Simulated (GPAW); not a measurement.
**How AlAs absorbs and reflects light**

Wanted: where AlAs starts to absorb, how strongly, and its refractive index.

Calculated with GPAW 26.7.0; DFT, LDA, plane-wave PAW (GPAW data sets), scalar-relativistic, RPA, optical limit.

## 1. Starting point

It takes space group F-43m (No. 216, cubic). The conventional cell has a = 5.661 Å, b = 5.661 Å, c = 5.661 Å, α = 90.00°, β = 90.00°, γ = 90.00°. Nearest to As lie 4 Al at 2.45 Å. Al has 4 As at 2.45 Å nearest. Farther neighbours are not listed.

Coordinates:

```xyz
2
Lattice="0.0000 2.8304 2.8304 2.8304 0.0000 2.8304 2.8304 2.8304 0.0000" Properties=species:S:1:pos:R:3 pbc="T T T"
As    4.2456    4.2456    4.2456
Al    0.0000    0.0000    0.0000
```

## 2. Dielectric function, RPA

Transitions between filled and empty bands, summed over the zone, give the optical response, so mesh, band count and broadening shape it.

The induced potential is part of this response.

df.py reads:

```python
from gpaw.response.df import DielectricFunction

df = DielectricFunction('full.gpw', frequencies={'type': 'nonlinear', 'domega0': 0.03, 'omega2': 8},
                        ecut=50,
                        eta=0.15,
                        nbands=27,
                        txt='df.txt')
for direction in ['x', 'z']:
    df.get_dielectric_function(xc='RPA', direction=direction, filename=f'df_{direction}.csv')
```

Started as:

```
$ OMP_NUM_THREADS=1 python df.py
```

Numbers of over 12 decimals in the logs are rounded to 6 here.

The program printed:

```text
Using integrator: PointIntegrator
NonLinearFrequencyDescriptor(from 0.000 to 47.611 eV, 459 points)
Nonperiodic BCs:  [False False False]
Using integrator: PointIntegrator
NonLinearFrequencyDescriptor(from 0.000 to 47.611 eV, 459 points)
Nonperiodic BCs:  [False False False]

Calculating chi0 body with:
    Ground state adapter containing:
    Number of spins: 1
    Number of kpoints: 1331
    Number of irreducible kpoints: 56
    Number of completely occupied states: 4
    Number of partially occupied states: 4

    Linear response parametrization:
    q_c: [0.0, 0.0, 0.0]
    Number of frequency points: 459
    Planewave cutoff: 50.0
    Number of bands: 27
    Number of planewaves: 27
    Broadening (eta): 0.15

Integrating chi0 body.

Symmetries of q_c:
    Direct symmetries (Uq -> q): 24
    Indirect symmetries (TUq -> q): 24
In total 48 allowed symmetries.

56 groups of equivalent kpoints. 95.792637% reduction.

Integral kind: spectral function

Calculating chi0 optical extensions with:
    Ground state adapter containing:
    Number of spins: 1
    Number of kpoints: 1331
    Number of irreducible kpoints: 56
    Number of completely occupied states: 4
    Number of partially occupied states: 4

    Linear response parametrization:
    Number of frequency points: 459
    Planewave cutoff: 50.0
    Number of bands: 27
    Number of planewaves: 27
    Broadening (eta): 0.15
Integrating chi0 head and wings.

Symmetries of q_c:
    Direct symmetries (Uq -> q): 24
    Indirect symmetries (TUq -> q): 24
In total 48 allowed symmetries.

56 groups of equivalent kpoints. 95.792637% reduction.

Integral kind: spectral function wings
```

The job ended after 5.5 s (1 thread of Arm Neoverse V1, shared host; peak memory 0.21 GiB).

Read-outs, printed or worked out from the files:

| Property | Result |
| --- | --- |
| electronic dielectric constant ε∞, mean over x, y and z (by symmetry where fewer were run) | 9.232 |
| main peak of Im epsilon, first axis | 4.172 eV |

Some rows of df_x.csv (energy; Re and Im without local fields; Re and Im with them):

```text
0.000000, 10.304898, -0.000000, 9.232363, -0.000000
0.429336, 10.411603, 0.076405, 9.326330, 0.067337
0.878195, 10.775945, 0.174961, 9.647924, 0.154836
1.347938, 11.547979, 0.350839, 10.334347, 0.314835
1.840057, 12.830200, 1.249957, 11.454760, 1.192409
2.356191, 15.588623, 1.921425, 13.869504, 1.754803
2.898142, 17.141932, 8.795664, 15.044020, 8.039275
3.467895, 16.907917, 13.336794, 14.118531, 11.485989
4.067647, 10.688157, 27.068463, 10.459967, 21.391801
4.699832, -0.364215, 15.859060, 0.203624, 13.042982
5.367152, -5.820405, 13.556887, -3.789499, 11.835706
6.072622, -4.193160, 7.055905, -3.189080, 5.878589
6.819608, -3.815177, 5.147055, -2.644004, 4.637087
7.611886, -3.478093, 3.551628, -2.524187, 3.318361
8.453705, -2.584640, 2.101452, -2.016335, 2.075192
9.349861, -2.260833, 1.323727, -1.945095, 1.560430
10.305790, -1.738352, 0.858987, -1.554417, 1.098067
11.327680, -1.251523, 0.581118, -1.177044, 0.784248
12.422601, -0.741769, 0.395375, -0.676846, 0.474376
13.598673, -0.329706, 0.348781, -0.246950, 0.339322
```

Values under the direct gap are tails of Lorentzian lines. The Im ε, E ∥ x or z by photon energy; read off at these points:

```tsv
photon energy (eV)	Im ε, E ∥ x or z
0.00	0
0.50	0.0794
1.00	0.186
1.50	0.419
2.00	1.09
2.50	3.13
3.00	8.33
3.50	11.5
4.00	19.2
4.16	23.4
4.50	14.1
5.00	13.6
5.50	10.6
6.00	5.81
6.50	5.01
7.00	4.78
7.50	3.31
8.00	2.83
8.50	2.09
9.00	2.15
9.50	1.42
10.00	1.69
10.50	1.08
11.00	0.995
11.50	0.618
12.00	0.630
12.50	0.450
13.00	0.423
13.50	0.334
```

Re ε, E ∥ x or z against photon energy:

```tsv
photon energy (eV)	Re ε, E ∥ x or z
0.0	9.23
0.5	9.36
1.0	9.78
1.5	10.7
2.0	11.6
2.5	14.8
3.0	13.5
3.5	14.0
4.0	11.8
4.5	-2.12
5.0	-2.35
5.5	-5.80
6.0	-3.56
6.5	-3.80
7.0	-3.08
7.5	-2.75
8.0	-3.00
8.5	-1.98
9.0	-1.81
9.5	-1.63
10.0	-1.65
10.5	-1.36
11.0	-1.09
11.5	-1.01
12.0	-0.790
12.5	-0.626
13.0	-0.479
13.5	-0.289
```

Values under the direct gap are tails of Lorentzian lines. Table of Im ε, E ∥ x or z by photon energy; read off at these points:

```tsv
photon energy (eV)	without local fields	with local fields
0.00	0	0
0.50	0.0901	0.0794
1.00	0.209	0.186
1.50	0.462	0.419
2.00	1.16	1.09
2.50	3.39	3.13
3.00	9.06	8.33
3.50	13.5	11.5
4.00	24.5	19.2
4.16	28.3	23.4
4.50	16.2	14.1
5.00	15.6	13.6
5.50	11.2	10.6
6.00	6.82	5.81
6.50	5.25	5.01
7.00	4.95	4.78
7.50	3.49	3.31
8.00	2.52	2.83
8.50	2.10	2.09
9.00	1.96	2.15
9.50	1.31	1.42
10.00	1.28	1.69
10.50	0.858	1.08
11.00	0.818	0.995
11.50	0.504	0.618
12.00	0.527	0.630
12.50	0.388	0.450
13.00	0.369	0.423
13.50	0.332	0.334
```

Refractive index n and extinction k against photon energy:

```tsv
photon energy (eV)	n	k
0.0	3.04	0
0.5	3.06	0.0130
1.0	3.13	0.0297
1.5	3.27	0.0641
2.0	3.41	0.159
2.5	3.87	0.405
3.0	3.83	1.09
3.5	4.01	1.44
4.0	4.14	2.31
4.5	2.46	2.86
5.0	2.39	2.84
5.5	1.77	2.99
6.0	1.28	2.28
6.5	1.11	2.25
7.0	1.14	2.09
7.5	0.882	1.88
8.0	0.750	1.89
8.5	0.670	1.56
9.0	0.707	1.52
9.5	0.516	1.38
10.0	0.596	1.42
10.5	0.433	1.24
11.0	0.439	1.13
11.5	0.296	1.05
12.0	0.332	0.949
12.5	0.269	0.836
13.0	0.283	0.748
13.5	0.276	0.604
```

The reflectivity at normal incidence, E ∥ x or z has structure finer than the step of the table below, so its rows give means over 0.5 eV, whole bins alone (the curve runs from 0 to 14.0 eV). Peaks (eV: height): 4.33: 54.9, 5.61: 59.0, 8.09: 55.8, 9.35: 53.9, 10.31: 55.3, 11.48: 57.9, 12.42: 53.9.

The reflectivity at normal incidence, E ∥ x or z by photon energy; means over each step:

```tsv
photon energy (eV)	reflectivity at normal incidence, E ∥ x or z (%)
0.5	25.8
1.0	26.6
1.5	28.3
2.0	30.3
2.5	34.8
3.0	37.5
3.5	41.3
4.0	48.7
4.5	50.9
5.0	50.2
5.5	55.8
6.0	51.4
6.5	51.0
7.0	49.4
7.5	49.9
8.0	53.5
8.5	49.5
9.0	47.3
9.5	49.7
10.0	48.2
10.5	53.2
11.0	49.4
11.5	55.0
12.0	50.2
12.5	51.8
13.0	48.6
13.5	43.7
```

At chosen wavelengths:

```tsv
wavelength (nm)	n	k	R (%)	1/α
1064	3.16	0.037	27.0	2.3 µm
800	3.29	0.071	28.5	893 nm
633	3.39	0.170	29.7	296 nm
450	4.03	0.659	37.3	54 nm
405	3.76	1.052	36.7	31 nm
365	4.10	1.336	41.0	22 nm
248	2.39	2.839	51.1	7.0 nm
```

Below the direct gap, k and the depth come from the tails of the Lorentzian lines, not from transitions.

Rows near the edge hang on the gap, which this functional as a rule makes too small, and phonon-assisted absorption is left out.

## 3. Results

* electronic dielectric constant ε∞, mean over x, y and z (by symmetry where fewer were run) (RPA): 9.23
* main peak of Im epsilon, first axis: 4.17 eV

**Reading.** At this level (LDA, RPA) AlAs has ε∞ = 9.23 and n = 3.09 at 1550 nm, and Im ε peaks at 4.2 eV. Local fields change the static value along x from 10.30 to 9.23 (-10 %). Distinct maxima of Im ε, read by a parabola through the highest points, lie at 2.97 eV (8.4), 4.17 eV (24) and 4.89 eV (14). Excitons and phonon-assisted transitions are missing; LDA gaps are as a rule too small, which pulls the onset down and ε∞ up. The sum runs over mesh points, so small or evenly spaced maxima can still be ripples of the mesh.

[Machine, clock and banner lines and Python warnings are left out of the logs.]

[Logs are printed without paths, hosts, clocks, repeated set-up lines and the standing remarks that a program may print on its own settings, such as how far it seeks lower states.]

[Hosts, paths, dates, database ids (printed as entryN), source tags and the programs' standing remarks are cut or masked in the printed files.]
